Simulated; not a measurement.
# MgO (Periclase, Fm-3m) under uniaxial strain along [110]

Wanted: the shifts of the zone-centre modes of MgO (Periclase, Fm-3m) with strain.

Main program and level: unnamed code; DFT LDA, scalar-relativistic, plane waves, PAW; PAW set soft_1.

The database entry behind the starting cell differs from later determinations by our own check (about 0.1 % long), so it need not match the best structure at ambient conditions.

## 1. The structure

The structure is cubic, space group Fm-3m (No. 225). Conventional cell: a = 4.217 Å, b = 4.217 Å, c = 4.217 Å, α = 90.00°, β = 90.00°, γ = 90.00°. O has 6 Mg at 2.11 Å nearest. Nearest to Mg lie 6 O at 2.11 Å. Farther neighbours and most contacts between anions are not listed.

## 2. Bringing the structure to rest

The cell and atoms are relaxed, since residual forces and stress would shift the frequencies.

Input file input.yaml:

```yaml
crystal:
  lattice:
    - [0.0, 2.1085, 2.1085]
    - [2.1085, 0.0, 2.1085]
    - [2.1085, 2.1085, 0.0]
  atoms:
    - { symbol: O, position: [0.5, 0.5, 0.5] }
    - { symbol: Mg, position: [0.0, 0.0, 0.0] }
kpoints:
  mp_grid: { grid: [10, 10, 10] }
hamiltonian:
  xc: lda
  pseudopotentials: { kind: paw, paw: { folder: soft_1 }, xc_functional: pbe }
scf:
  occupations: { method: gaussian, width: 0.02 }
output:
  forces: true
  stress: true
  eigenvalues: true
  write_density: true
  write_potential: true
  elf: true
  volumetric_format: npy
relax:
  adjacent_minimum: "off"
  f_tol: 0.005
  max_steps: 80
  cell: { stress_tol: 0.05 }
```

Command:

```
dft run input.yaml --threads 4 --pin off --max-ram 10240MiB --backend cpu --events-out ev --progress --plain --runs-dir out
```

Numbers of over 12 decimals in the logs are rounded to 6 here.

The program printed:

```text
Engine: dft, aarch64-unknown-linux-gnu
Pseudopotentials: kind: paw
Pseudopotential: O, paw, valence charge 6, recommended cutoff 420 eV (normal), soft_1/O.paw
Pseudopotential: Mg, paw, valence charge 10, recommended cutoff 420 eV (normal), soft_1/Mg.paw
Functional definition: SPW92
  exchange = slater_x
  correlation = pw_c
Crystal: 2 atoms, lattice volume = 18.748 Å³
Basis set: ecut = 420 eV, 339 PW (Γ)
Bands: 12, of which v1, the nominal top of the filled ones, is band 8 counted from 1 (7 counted from 0)
Symmetry: 48 space group operations
Space group: Fm-3m (ITA 225), of the structure as read, at distance tolerance 2.7e-5 Å
k-points: 47 of 1000
Non-local potential: O, projectors of the file, l = 0: 2, l = 1: 2, l = 2: 1
Non-local potential: Mg, projectors of the file, l = 0: 3, l = 1: 2, l = 2: 1
PAW form: soft (Blöchl's): semilocal exchange-correlation on the pseudo side does not see the compensation charge
PAW frozen core: O, regenerated for the run's functional, and the local potential with it (the file was generated under x = pbe(κ = 0.804, μ = 0.219515), c = pbe(β = 0.066725))
PAW frozen core: Mg, regenerated for the run's functional, and the local potential with it (the file was generated under x = pbe(κ = 0.804, μ = 0.219515), c = pbe(β = 0.066725))
PAW one-centre angular grid: O, 110 points (default); XC on 64 Gauss nodes
PAW one-centre angular grid: Mg, 110 points (default); XC on 64 Gauss nodes
Initial density: superposition of atomic densities (chi_scale 0.1, normalization cell, long waves kept (reshape's long-wave potential 0.00 eV rms))
Initial wavefunctions: pseudopotential atomic-orbital guess
Functional: x = slater, c = lda
SCF iter   1: F=—  HF=-2460.095724 eV  |F-HF|=—  |Δ(HF+E_count)|=         —  Δρ=6.83e-2  dr2=4.50e-1  ethr=3.10e-3  ⟨swp⟩=6.0  Hψ=3452  notcnv=0
preconditioner: auto → none  [insulator: Δε(μ)=4.373 eV  Ē_g=18.047 eV  σ=0.020 eV  W_gap=1.00  n_scr=8 (ndim 8)  ℏωp=24.3 eV  f_vac=0.000  D(μ)=0.00/eV (n_scr^D=0)  ε∞_Penn≈2.8]
SCF iter   2: F=—  HF=-2460.027240 eV  |F-HF|=—  |Δ(HF+E_count)|=   6.85e-2  Δρ=2.59e-2  dr2=7.32e-2  ethr=2.81e-3  ⟨swp⟩=2.1  Hψ=1149  notcnv=0
SCF iter   3: F=—  HF=-2460.045714 eV  |F-HF|=—  |Δ(HF+E_count)|=   1.85e-2  Δρ=4.15e-3  dr2=2.09e-3  ethr=4.58e-4  ⟨swp⟩=2.6  Hψ=1007  notcnv=0
SCF iter   4: F=—  HF=-2460.047074 eV  |F-HF|=—  |Δ(HF+E_count)|=   1.36e-3  Δρ=2.75e-4  dr2=9.85e-6  ethr=1.31e-5  ⟨swp⟩=2.0  Hψ=1128  notcnv=0
SCF iter   5: F=—  HF=-2460.047073 eV  |F-HF|=—  |Δ(HF+E_count)|=   7.10e-7  Δρ=1.18e-4  dr2=1.15e-6  ethr=6.16e-8  ⟨swp⟩=2.0  Hψ=938  notcnv=0
SCF iter   6: F=-2460.047072 eV  HF=-2460.047072 eV  |F-HF|=1.91e-8  |Δ(HF+E_count)|=   7.16e-7  Δρ=1.20e-5  dr2=8.12e-9  ethr=6.25e-10  ⟨swp⟩=5.9  Hψ=3329  notcnv=0
SCF 1 converged in 6 iterations: F = -2460.047072 eV  dr2 = 8.12e-9
  greatest PAW one-centre occupation: 1.000 electrons in one spin orbital (limit 2), on the Mg atom at site 1 (counted from 0), in its partial waves of l = 1
relax step   1: F+E_penalty+E_count = -2460.04707235 eV  Δ(F+E_penalty+E_count) = +0.000e0 eV  max|allowed force component| = 1.133e-29 eV/Å  Δτ_max = 0.0000 Å  P = -6.397 GPa  Ω = 18.748 Å³  (6 SCF iters, dr2 threshold 1.00e-7 eV, accepted)
Crystal: 2 atoms, lattice volume = 18.430 Å³
Initial density: handed on by an earlier stage of this run
Initial wavefunctions: those handed on with the density
iter 1 solved again at ethr=3.14e-6 eV; its pass at ethr=3.10e-3 eV (dr2=5.02e-4 eV) is discarded
SCF iter   1: F=—  HF=-2460.058360 eV  |F-HF|=—  |Δ(HF+E_count)|=         —  Δρ=1.94e-3  dr2=4.92e-4  ethr=3.14e-6  ⟨swp⟩=2.1  Hψ=4044  notcnv=0
preconditioner: auto → none  [insulator: Δε(μ)=4.807 eV  Ē_g=18.397 eV  σ=0.020 eV  W_gap=1.00  n_scr=8 (ndim 8)  ℏωp=24.5 eV  f_vac=0.000  D(μ)=0.00/eV (n_scr^D=0)  ε∞_Penn≈2.8]
SCF iter   2: F=—  HF=-2460.058227 eV  |F-HF|=—  |Δ(HF+E_count)|=   1.33e-4  Δρ=6.11e-4  dr2=4.95e-5  ethr=3.07e-6  ⟨swp⟩=2.4  Hψ=734  notcnv=0
SCF iter   3: F=—  HF=-2460.058216 eV  |F-HF|=—  |Δ(HF+E_count)|=   1.16e-5  Δρ=1.02e-4  dr2=9.95e-7  ethr=3.09e-7  ⟨swp⟩=2.1  Hψ=685  notcnv=0
iter 4 did not close the SCF: its close was put off for the readings that it lacked (scf_convergence_deferred on its scf_iter line)
SCF iter   4: F=-2460.058215 eV  HF=-2460.058215 eV  |F-HF|=1.96e-8  |Δ(HF+E_count)|=   4.45e-8  Δρ=1.24e-5  dr2=1.76e-8  ethr=6.22e-9  ⟨swp⟩=2.1  Hψ=927  notcnv=0
iter 5 did not close the SCF: its close was put off for the readings that it lacked (scf_convergence_deferred on its scf_iter line)
SCF iter   5: F=-2460.058215 eV  HF=-2460.058215 eV  |F-HF|=2.23e-10  |Δ(HF+E_count)|=   9.03e-9  Δρ=1.94e-6  dr2=5.08e-10  ethr=1.10e-10  ⟨swp⟩=2.3  Hψ=935  notcnv=0
SCF iter   6: F=-2460.058215 eV  HF=-2460.058215 eV  |F-HF|=2.46e-11  |Δ(HF+E_count)|=  5.68e-11  Δρ=4.70e-7  dr2=1.28e-11  ethr=3.17e-12  ⟨swp⟩=4.3  Hψ=2786  notcnv=0
SCF 2 converged in 6 iterations: F = -2460.058215 eV  dr2 = 1.28e-11
relax step   2: F+E_penalty+E_count = -2460.05821546 eV  Δ(F+E_penalty+E_count) = -1.114e-2 eV  max|allowed force component| = 7.059e-30 eV/Å  Δτ_max = 0.0000 Å  P = -3.723 GPa  Ω = 18.430 Å³  energy of the carried Pulay correction = +1.066e-3 eV  (6 SCF iters, dr2 threshold 2.00e-7 eV, accepted)
Crystal: 2 atoms, lattice volume = 18.005 Å³
iter 1 solved again at ethr=5.83e-6 eV; its pass at ethr=3.10e-3 eV (dr2=9.32e-4 eV) is discarded
SCF iter   1: F=—  HF=-2460.064715 eV  |F-HF|=—  |Δ(HF+E_count)|=         —  Δρ=2.76e-3  dr2=9.83e-4  ethr=5.83e-6  ⟨swp⟩=1.0  Hψ=4141  notcnv=0
preconditioner: auto → none  [insulator: Δε(μ)=5.047 eV  Ē_g=18.672 eV  σ=0.020 eV  W_gap=1.00  n_scr=8 (ndim 8)  ℏωp=24.8 eV  f_vac=0.000  D(μ)=0.00/eV (n_scr^D=0)  ε∞_Penn≈2.8]
SCF iter   2: F=—  HF=-2460.064438 eV  |F-HF|=—  |Δ(HF+E_count)|=   2.77e-4  Δρ=8.50e-4  dr2=9.59e-5  ethr=5.83e-6  ⟨swp⟩=2.4  Hψ=819  notcnv=0
SCF iter   3: F=—  HF=-2460.064415 eV  |F-HF|=—  |Δ(HF+E_count)|=   2.32e-5  Δρ=1.49e-4  dr2=1.96e-6  ethr=6.00e-7  ⟨swp⟩=2.1  Hψ=699  notcnv=0
iter 4 did not close the SCF: its close was put off for the readings that it lacked (scf_convergence_deferred on its scf_iter line)
SCF iter   4: F=-2460.064415 eV  HF=-2460.064415 eV  |F-HF|=1.25e-8  |Δ(HF+E_count)|=   1.47e-7  Δρ=9.54e-6  dr2=1.23e-8  ethr=1.22e-8  ⟨swp⟩=1.4  Hψ=637  notcnv=0
iter 5 did not close the SCF: its close was put off for the readings that it lacked (scf_convergence_deferred on its scf_iter line)
SCF iter   5: F=-2460.064415 eV  HF=-2460.064415 eV  |F-HF|=6.41e-11  |Δ(HF+E_count)|=   2.66e-9  Δρ=2.50e-6  dr2=4.46e-10  ethr=7.69e-11  ⟨swp⟩=2.0  Hψ=931  notcnv=0
SCF iter   6: F=-2460.064415 eV  HF=-2460.064415 eV  |F-HF|=4.55e-13  |Δ(HF+E_count)|=  9.41e-11  Δρ=3.27e-7  dr2=7.50e-12  ethr=2.79e-12  ⟨swp⟩=4.9  Hψ=2574  notcnv=0
SCF 3 converged in 6 iterations: F = -2460.064415 eV  dr2 = 7.50e-12
relax step   3: F+E_penalty+E_count = -2460.06441515 eV  Δ(F+E_penalty+E_count) = -6.200e-3 eV  max|allowed force component| = 3.438e-29 eV/Å  Δτ_max = 0.0000 Å  P = +0.220 GPa  Ω = 18.005 Å³  energy of the carried Pulay correction = +2.521e-3 eV  (6 SCF iters, dr2 threshold 2.00e-7 eV, accepted)
[...]
relax step   4: F+E_penalty+E_count = -2460.06435029 eV  Δ(F+E_penalty+E_count) = +6.486e-5 eV  max|allowed force component| = 5.091e-30 eV/Å  Δτ_max = 0.0000 Å  P = -0.007 GPa  Ω = 18.028 Å³  energy of the carried Pulay correction = +2.440e-3 eV  (6 SCF iters, dr2 threshold 1.21e-7 eV, accepted)
[...]
relax step   5: F+E_penalty+E_count = -2460.06240339 eV  Δ(F+E_penalty+E_count) = +1.947e-3 eV  max|allowed force component| = 5.033e-30 eV/Å  Δτ_max = 0.0000 Å  P = -0.213 GPa  Ω = 18.028 Å³  stress off target by 2.13e-1 GPa  SCF on the basis re-selected at this cell (its energy is not comparable with the rows above)  (6 SCF iters)
[...]
relax step   6: F+E_penalty+E_count = -2460.06249132 eV  Δ(F+E_penalty+E_count) = -8.792e-5 eV  max|allowed force component| = 2.238e-29 eV/Å  Δτ_max = 0.0000 Å  P = -0.001 GPa  Ω = 18.006 Å³  energy of the carried Pulay correction = +7.328e-5 eV  (6 SCF iters, dr2 threshold 1.14e-7 eV, accepted)
iter 1 solved again at ethr=1.17e-7 eV; its pass at ethr=3.10e-3 eV (dr2=1.87e-5 eV) is discarded
SCF iter   1: F=—  HF=-2460.062277 eV  |F-HF|=—  |Δ(HF+E_count)|=         —  Δρ=3.00e-5  dr2=2.32e-8  ethr=1.17e-7  ⟨swp⟩=3.2  Hψ=5129  notcnv=0
preconditioner: auto → none  [insulator: Δε(μ)=5.029 eV  Ē_g=18.656 eV  σ=0.020 eV  W_gap=1.00  n_scr=8 (ndim 8)  ℏωp=24.8 eV  f_vac=0.000  D(μ)=0.00/eV (n_scr^D=0)  ε∞_Penn≈2.8]
SCF iter   2: F=—  HF=-2460.062277 eV  |F-HF|=—  |Δ(HF+E_count)|=   5.63e-7  Δρ=1.34e-5  dr2=3.89e-9  ethr=1.45e-10  ⟨swp⟩=2.1  Hψ=848  notcnv=0
SCF iter   3: F=—  HF=-2460.062277 eV  |F-HF|=—  |Δ(HF+E_count)|=   1.21e-9  Δρ=2.12e-6  dr2=9.38e-11  ethr=2.43e-11  ⟨swp⟩=1.1  Hψ=577  notcnv=0
iter 4 did not close the SCF: its close was put off for the readings that it lacked (scf_convergence_deferred on its scf_iter line)
SCF iter   4: F=-2460.062277 eV  HF=-2460.062277 eV  |F-HF|=0.00e0  |Δ(HF+E_count)|=  4.41e-11  Δρ=1.01e-7  dr2=7.25e-13  ethr=1.00e-12  ⟨swp⟩=1.7  Hψ=660  notcnv=0
iter 5 did not close the SCF: its close was put off for the readings that it lacked (scf_convergence_deferred on its scf_iter line)
SCF iter   5: F=-2460.062277 eV  HF=-2460.062277 eV  |F-HF|=0.00e0  |Δ(HF+E_count)|=  1.36e-12  Δρ=1.29e-8  dr2=1.41e-14  ethr=1.00e-12  ⟨swp⟩=1.0  Hψ=564  notcnv=0
iter 6 did not close the SCF: its close was put off for the readings that it lacked (scf_convergence_deferred on its scf_iter line)
SCF iter   6: F=-2460.062277 eV  HF=-2460.062277 eV  |F-HF|=4.55e-13  |Δ(HF+E_count)|=  4.55e-13  Δρ=1.30e-9  dr2=1.40e-16  ethr=1.00e-12  ⟨swp⟩=1.0  Hψ=564  notcnv=0
iter 7 did not close the SCF: its close was put off for the readings that it lacked (scf_convergence_deferred on its scf_iter line)
SCF iter   7: F=-2460.062277 eV  HF=-2460.062277 eV  |F-HF|=0.00e0  |Δ(HF+E_count)|=    0.00e0  Δρ=7.51e-10  dr2=4.35e-17  ethr=1.00e-12  ⟨swp⟩=1.0  Hψ=564  notcnv=0
SCF iter   8: F=-2460.062277 eV  HF=-2460.062277 eV  |F-HF|=4.55e-13  |Δ(HF+E_count)|=  4.55e-13  Δρ=4.32e-11  dr2=1.53e-19  ethr=1.00e-12  ⟨swp⟩=2.2  Hψ=1598  notcnv=0
SCF 7 converged in 8 iterations: F = -2460.062277 eV  dr2 = 1.53e-19
relax step   7: F+E_penalty+E_count = -2460.06227658 eV  Δ(F+E_penalty+E_count) = +2.147e-4 eV  max|allowed force component| = 5.358e-30 eV/Å  Δτ_max = 0.0000 Å  P = -0.007 GPa  Ω = 18.006 Å³  stress off target by 7.20e-3 GPa  SCF on the basis re-selected at this cell (its energy is not comparable with the rows above)  (8 SCF iters)
basis re-selected at this cell: Δ(F+E_penalty+E_count) = +2.147e-4 eV, ΔP = -0.006 GPa vs the last step (what re-selecting the basis moved, of the pressure what is left beyond the Pulay correction that the steps carried, after the strain that the cell walked since its last selection, with what the two solves' SCF thresholds leave and, on support functions, any second-order correction that the steps lacked; it is no m [...]
SCF converged after 8 iterations
Free energy (F): -2460.062277 eV
Harris-Foulkes:  -2460.062277 eV  (|F-HF|=4.55e-13)
Internal energy: -2460.062277 eV  (E = F + TS)
E sigma→0 (E₀):  -2460.062277 eV
Fermi energy:    10.659776 eV
--- Per-component energies (eV) ---
  E_band       = -289.090937
  E_kinetic    = 243.463096
  E_local      = -1668.322486  (includes V_loc(G=0)·N_el)
  E_nonlocal   = 249.449615
  E_hartree    = 551.046925
  E_xc         = -99.496515
  E_vxc        = -128.369697  (∫ρ·V_xc dr)
  E_paw        = -431.150851  (= ΣΔE_a)
  E_vpaw       = -87.406146  (= ΣTr[D̂ρ^β])
  E_aug_tail   = 0.000831  (compensation charges beyond the density's cutoff)
  E_ewald      = -1305.300292
  E_core_change = 0.247401  (= ΣΔE_core)
  E_smearing   = -0.000000  (= −TS)
  E_closure    = -0.000000  (closes the sum)
  Σ components = -2460.062277   (vs F -2460.062277, Δ=0.00e0)
--- Forces (eV/Å), atoms counted from 1 ---
  atom   1  O     -0.00000000    -0.00000000    -0.00000000
  atom   2  Mg     0.00000000     0.00000000     0.00000000
  max |Σ_I F_I| component: 1.03e-29 eV/Å
--- Stress (GPa, compression-positive) ---
       -0.007198      -0.000000      -0.000000
       -0.000000      -0.007198      -0.000000
       -0.000000      -0.000000      -0.007198
  P = ⅓ Tr σ = -0.0072 GPa (-0.072 kbar)
--- Band table (eV; the first three rows and the last of 47) ---
  k-point 0: bands = [... 4 lower, -9.0479, 8.1453, 8.1453, 8.1453, 13.1742, 23.8869, 23.8869, 23.8869]
  k-point 1: bands = [... 4 lower, -8.9265, 7.4816, 8.0728, 8.0728, 13.7921, 22.6480, 24.1372, 24.1372]
  k-point 2: bands = [... 4 lower, -8.5919, 6.1105, 7.8887, 7.8887, 14.9617, 21.1649, 24.6572, 24.6572]
  k-point 46: bands = [... 4 lower, -7.2504, 4.6484, 5.4873, 6.3182, 19.1502, 20.1435, 20.4370, 24.3011]
--- Relaxed structure (5 steps of the walk, 5 accepted, 2 SCFs on fresh bases) ---
  F+E_penalty+E_count = -2460.06227658 eV   max|allowed force component| = 5.358e-30 eV/Å   (the final SCF, on the basis selected at the relaxed cell)
  cell:  # Å, volume = 18.0062 Å³
    - [0, 2.080323, 2.080323]
    - [2.080323, 0, 2.080323]
    - [2.080323, 2.080323, 0]
  atoms:
    - { symbol: O, position: [0.5, 0.500000, 0.5] }
    - { symbol: Mg, position: [0, 0, 0] }
```

The job ended after 1.9 s (4 threads of Arm Neoverse V2, shared host; peak memory 0.27 GiB; 5.7 s of CPU time).

Relaxation path:

| step | energy less that of the first step (eV) | largest force component (eV/Å) | pressure (GPa) | volume (Å³) |
| --- | --- | --- | --- | --- |
| 1 | 0.0000 | 0.0000 | -6.40 | 18.75 |
| 2 | -0.0111 | 0.0000 | -3.72 | 18.43 |
| 3 | -0.0173 | 0.0000 | 0.22 | 18.00 |
| 4 | -0.0173 | 0.0000 | -0.01 | 18.03 |
| 5* | -0.0153 | 0.0000 | -0.21 | 18.03 |
| 6 | -0.0154 | 0.0000 | 0.00 | 18.01 |
| 7* | -0.0152 | 0.0000 | -0.01 | 18.01 |

Relaxation steps marked * repeat the geometry before them on a plane-wave basis chosen anew for their cell, so energy and pressure can jump there.

Forces are held to the 48 operations that the run works with; a distortion that breaks them can't arise in this run.

| conventional cell, symmetrised | before | after | change |
| --- | --- | --- | --- |
| a (Å) | 4.217 | 4.161 | -1.3 % |
| b (Å) | 4.217 | 4.161 | -1.3 % |
| c (Å) | 4.217 | 4.161 | -1.3 % |
| volume (Å³/atom) | 9.37 | 9.00 | -4.0 % |

The relaxed structure:

```
O Mg
1.0
     0.00000    2.08032    2.08032
     2.08032    0.00000    2.08032
     2.08032    2.08032    0.00000
O Mg
1 1
Cartesian
  2.0803 2.0803 2.0803
  0.0000 0.0000 0.0000
```

Numbers from this step:

| Property | Result |
| --- | --- |
| pressure | -0.007198 GPa |
| gap on the k-mesh | 5.029 eV |
| volume per atom | 9.003 Å³ |

Electrostatic potential energy in the ac plane of the conventional cell at fractional y = 0.000, with atoms of O and Mg within 0.2 Å of it. With pseudopotentials it is smooth inside the atoms' cores, unlike the true potential.

Ten even steps from '0' (-76 eV) to '9' (11 eV), each cell a mean:
```
02699754589840
46899976799974
88999999999998
99999999999999
89999866799998
56998621379975
45898400169964
45898400269975
67999744689997
99999988899999
99999999999999
67999988999986
13799755699862
01699644589840
```
Columns run along a (4.2 Å; values clipped at the 3rd and 97th percentile), rows up along c (4.2 Å), edges of the conventional cell, whose origin can differ from the input's. Atoms in or near the plane, at fractional coordinates: O at (0.50, 0.00), O at (0.00, 0.50), Mg at (0.00, 0.00), Mg at (0.50, 0.50).

Valence density in the ac plane of the conventional cell at fractional y = 0.000, with atoms of O and Mg within 0.2 Å of it. It is the smooth field of the valence electrons, not physical close to the nuclei.

Ten steps, logarithmic in the rise over the least value, from '_' (0 e/Å³) to '@' (26 e/Å³), each cell a mean:
```
@@##--..::==**##++--....++%%
**==____..--==++==::..__::++
..________..::::::..______..
....________....________....
==--..______----::____..::--
**++--..__==##%%**::__::==++
##**==....**@@@@%%--..::++##
##++--....++%%@@##--..::==**
++==::..__::++**==____..--==
::::..______....________..::
..________........________..
--::____..::--==--..______--
%%**::__::==++**++--..__==##
@@%%--..::++####**==....**@@
```
Columns run along a (4.2 Å), rows up along c (4.2 Å), edges of the conventional cell, whose origin can differ from the input's. Atoms in or near the plane, at fractional coordinates: O at (0.50, 0.00), O at (0.00, 0.50), Mg at (0.00, 0.00), Mg at (0.50, 0.50).

ELF in the ac plane of the conventional cell at fractional y = 0.000, with atoms of O and Mg within 0.2 Å of it. It is the smooth field of the valence electrons, not physical close to the nuclei.

Ten even steps from '_' (0.06) to '@' (0.80), each cell a mean:
```
::--..::%%@@##**@@@@++__::::
::..__..**@@@@@@@@%%==____::
..______--**%%%%##++..______
**++--..__..::::::..__..==++
@@@@##--____....____..++%%@@
%%@@@@++__..--::::__::##@@@@
==%%@@**..::::..::..::%%@@**
**@@@@++__::::::--..::%%@@##
@@@@%%==____::::..__..**@@@@
%%##++..______..______--**%%
::::..__..==++**++--..__..::
..____..++%%@@@@@@##--____..
::::__::##@@@@%%@@@@++__..--
..::..::%%@@**==%%@@**..::::
```
Columns run along a (4.2 Å), rows up along c (4.2 Å), edges of the conventional cell, whose origin can differ from the input's. Atoms in or near the plane, at fractional coordinates: O at (0.50, 0.00), O at (0.00, 0.50), Mg at (0.00, 0.00), Mg at (0.50, 0.50).

In this step the volume went from 9.37 to 9.00 Å³/atom.

## 3. Tight relaxation

Phonons need small forces and stress, so the relaxation is finished with tight tolerances on 12×12×12 k points.

Input file input.yaml:

```yaml
crystal:
  lattice:
    - [0.0, 2.0803230023, 2.0803230023]
    - [2.0803230023, 0.0, 2.0803230023]
    - [2.0803230023, 2.0803230023, 0.0]
  atoms:
    - { symbol: O, position: [0.5, 0.5, 0.5] }
    - { symbol: Mg, position: [0.0, 0.0, 0.0] }
kpoints:
  mp_grid: { grid: [12, 12, 12] }
hamiltonian:
  xc: lda
  pseudopotentials: { kind: paw, paw: { folder: soft_1 }, xc_functional: pbe }
scf:
  occupations: { method: fixed }
output:
  forces: true
  stress: true
  eigenvalues: true
relax:
  adjacent_minimum: "off"
  f_tol: 0.001
  max_steps: 60
  cell: { stress_tol: 0.01 }
```

The program printed:

```text
[...]
Crystal: 2 atoms, lattice volume = 18.006 Å³
Basis set: ecut = 420 eV, 339 PW (Γ)
Bands: 12, of which v1, the nominal top of the filled ones, is band 8 counted from 1 (7 counted from 0)
Symmetry: 48 space group operations
[...]
k-points: 72 of 1728
[...]
k-point 71: bands = [... 4 lower, -7.2430, 5.0450, 5.0450, 6.2762, 19.8489, 19.8489, 20.4674, 23.8944]
--- Relaxed structure (1 steps of the walk, 1 accepted, 1 SCFs on fresh bases) ---
[...]
cell:  # Å, volume = 18.0062 Å³
    - [0.0, 2.0803230023, 2.0803230023]
    - [2.0803230023, 0.0, 2.0803230023]
    - [2.0803230023, 2.0803230023, 0.0]
  atoms:
    - { symbol: O, position: [0.5, 0.5, 0.5] }
    - { symbol: Mg, position: [0.0, 0.0, 0.0] }
[key lines of the parts left out:]
SCF converged after 5 iterations
Free energy (F): -2460.062319 eV
Fermi energy:    8.145263 eV
P = ⅓ Tr σ = -0.0095 GPa (-0.095 kbar)
```

Run time: 0.71 s. Hardware: 4 threads; peak memory 0.25 GiB.

Little changed from the start: no atom moved by 0.005 Å and no cell edge by 0.1 %.

This step gave:

| Quantity | Value |
| --- | --- |
| pressure | -0.009545 GPa |

The forces vanish by symmetry and the pressure is -0.010 GPa, within the tolerances set. The cell now holds 9.00 Å³/atom.

(Continued in part 2 of 3.)

[Logs are printed without paths, hosts, clocks, repeated set-up lines and the standing remarks that a program may print on its own settings, such as how far it seeks lower states.]

[Hosts, paths, dates, database ids (printed as entryN), source tags and the programs' standing remarks are cut or masked in the printed files.]
